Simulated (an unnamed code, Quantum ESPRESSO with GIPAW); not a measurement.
# From a shielding tensor to span, skew and asymmetry: 23Na in NaOH

A GIPAW calculation (PBEsol, plane-wave PAW, Quantum ESPRESSO with GIPAW in a patched development version; no macroscopic shape term) gives this shielding tensor, in ppm and Cartesian axes, for one Na site of NaOH (atom 1; NaO5; site symmetry m):

```
    505.34        0.00       -8.09
      0.00      537.27        0.00
     -8.04        0.00      520.29
```

The cell is the Cm form of a database entry, atoms relaxed, static and at 0 K.

Reference lines, from the same functional and files: 23Na: δ = (539.3 − σ), zero at aqueous Na+, fitted to 4 measured values, from Na2Si2O5, NaCl, NaF and NaI, with a scatter of 2.1 ppm r.m.s., on σ without the shape term. Kinds of site that fitted badly were split off after the misses were seen, so the scatter is that of the points kept.

**Task.** Find the isotropic shielding, the principal values, span and skew, and the reduced anisotropy and asymmetry, and turn them into shifts.

1. The isotropic value is a third of the trace: (505.34 + 537.27 + 520.29) / 3 = 521.0 ppm.

2. Line positions depend to first order on the symmetric part alone, (σ + σᵀ)/2, which here differs from the tensor by rounding at most. Less the isotropic value it is

```
    -15.63        0.00       -8.06
      0.00       16.30        0.00
     -8.06        0.00       -0.68
```

3. For this traceless matrix D, let p = tr(D²)/6 = 106.8 and q = det(D)/2 = -444.0. With φ = arccos(q / p^(3/2)) / 3 = 37.91°, the eigenvalues are 2√p cos(φ + 120°·m): 16.3, 2.8 and -19.1. So σ11 = 501.8, σ22 = 523.8 and σ33 = 537.3 ppm.

4. Span Ω = σ33 − σ11 = 35.5 ppm. Skew κ = 3(σ_iso − σ22)/Ω = -0.24.

5. In the Haeberlen order, zz is the value farthest from σ_iso (501.8), yy the nearest (523.8). The reduced anisotropy is σ_zz − σ_iso = -19.1 ppm and η = (σ_yy − σ_xx)/(σ_zz − σ_iso) = 0.70.

6. On the shift scale δ = (539.3 − σ): δ_iso = 18.4 ppm, δ11 = 37.5, δ22 = 15.5, δ33 = 2.1 ppm. From the shielding alone, a static powder pattern of a rigid site has its edges at δ11 and δ33 and its peak at δ22; the quadrupolar coupling of this nucleus reshapes it and can swamp it. The line's scatter, 2.1 ppm, is the least error to expect on δ_iso.

Measured cost of this study's runs, whether or not they are used above (PBEsol, NaHO, 6 atoms, k-mesh 5×5×5, cutoff 75 Ry), all on 4 MPI ranks of Arm Neoverse V2, shared host:

| program | run | wall time |
| --- | --- | --- |
| Quantum ESPRESSO's pw.x | SCF | 48 s |
| Quantum ESPRESSO's gipaw.x | NMR shieldings | 9.1 min |

Each time is that of one step. Some steps read the files of earlier runs, which need not all be listed here.

[Banner, clock, file and message-heading lines were taken out of the pw.x and gipaw.x logs.]

[Logs are printed without paths, hosts, clocks, repeated set-up lines and the standing remarks that a program may print on its own settings, such as how far it seeks lower states.]

[Hosts, paths, dates, database ids (printed as entryN), source tags and the programs' standing remarks are cut or masked in the printed files.]

[This study's Quantum ESPRESSO runs used a patched development version (8.0dev).]
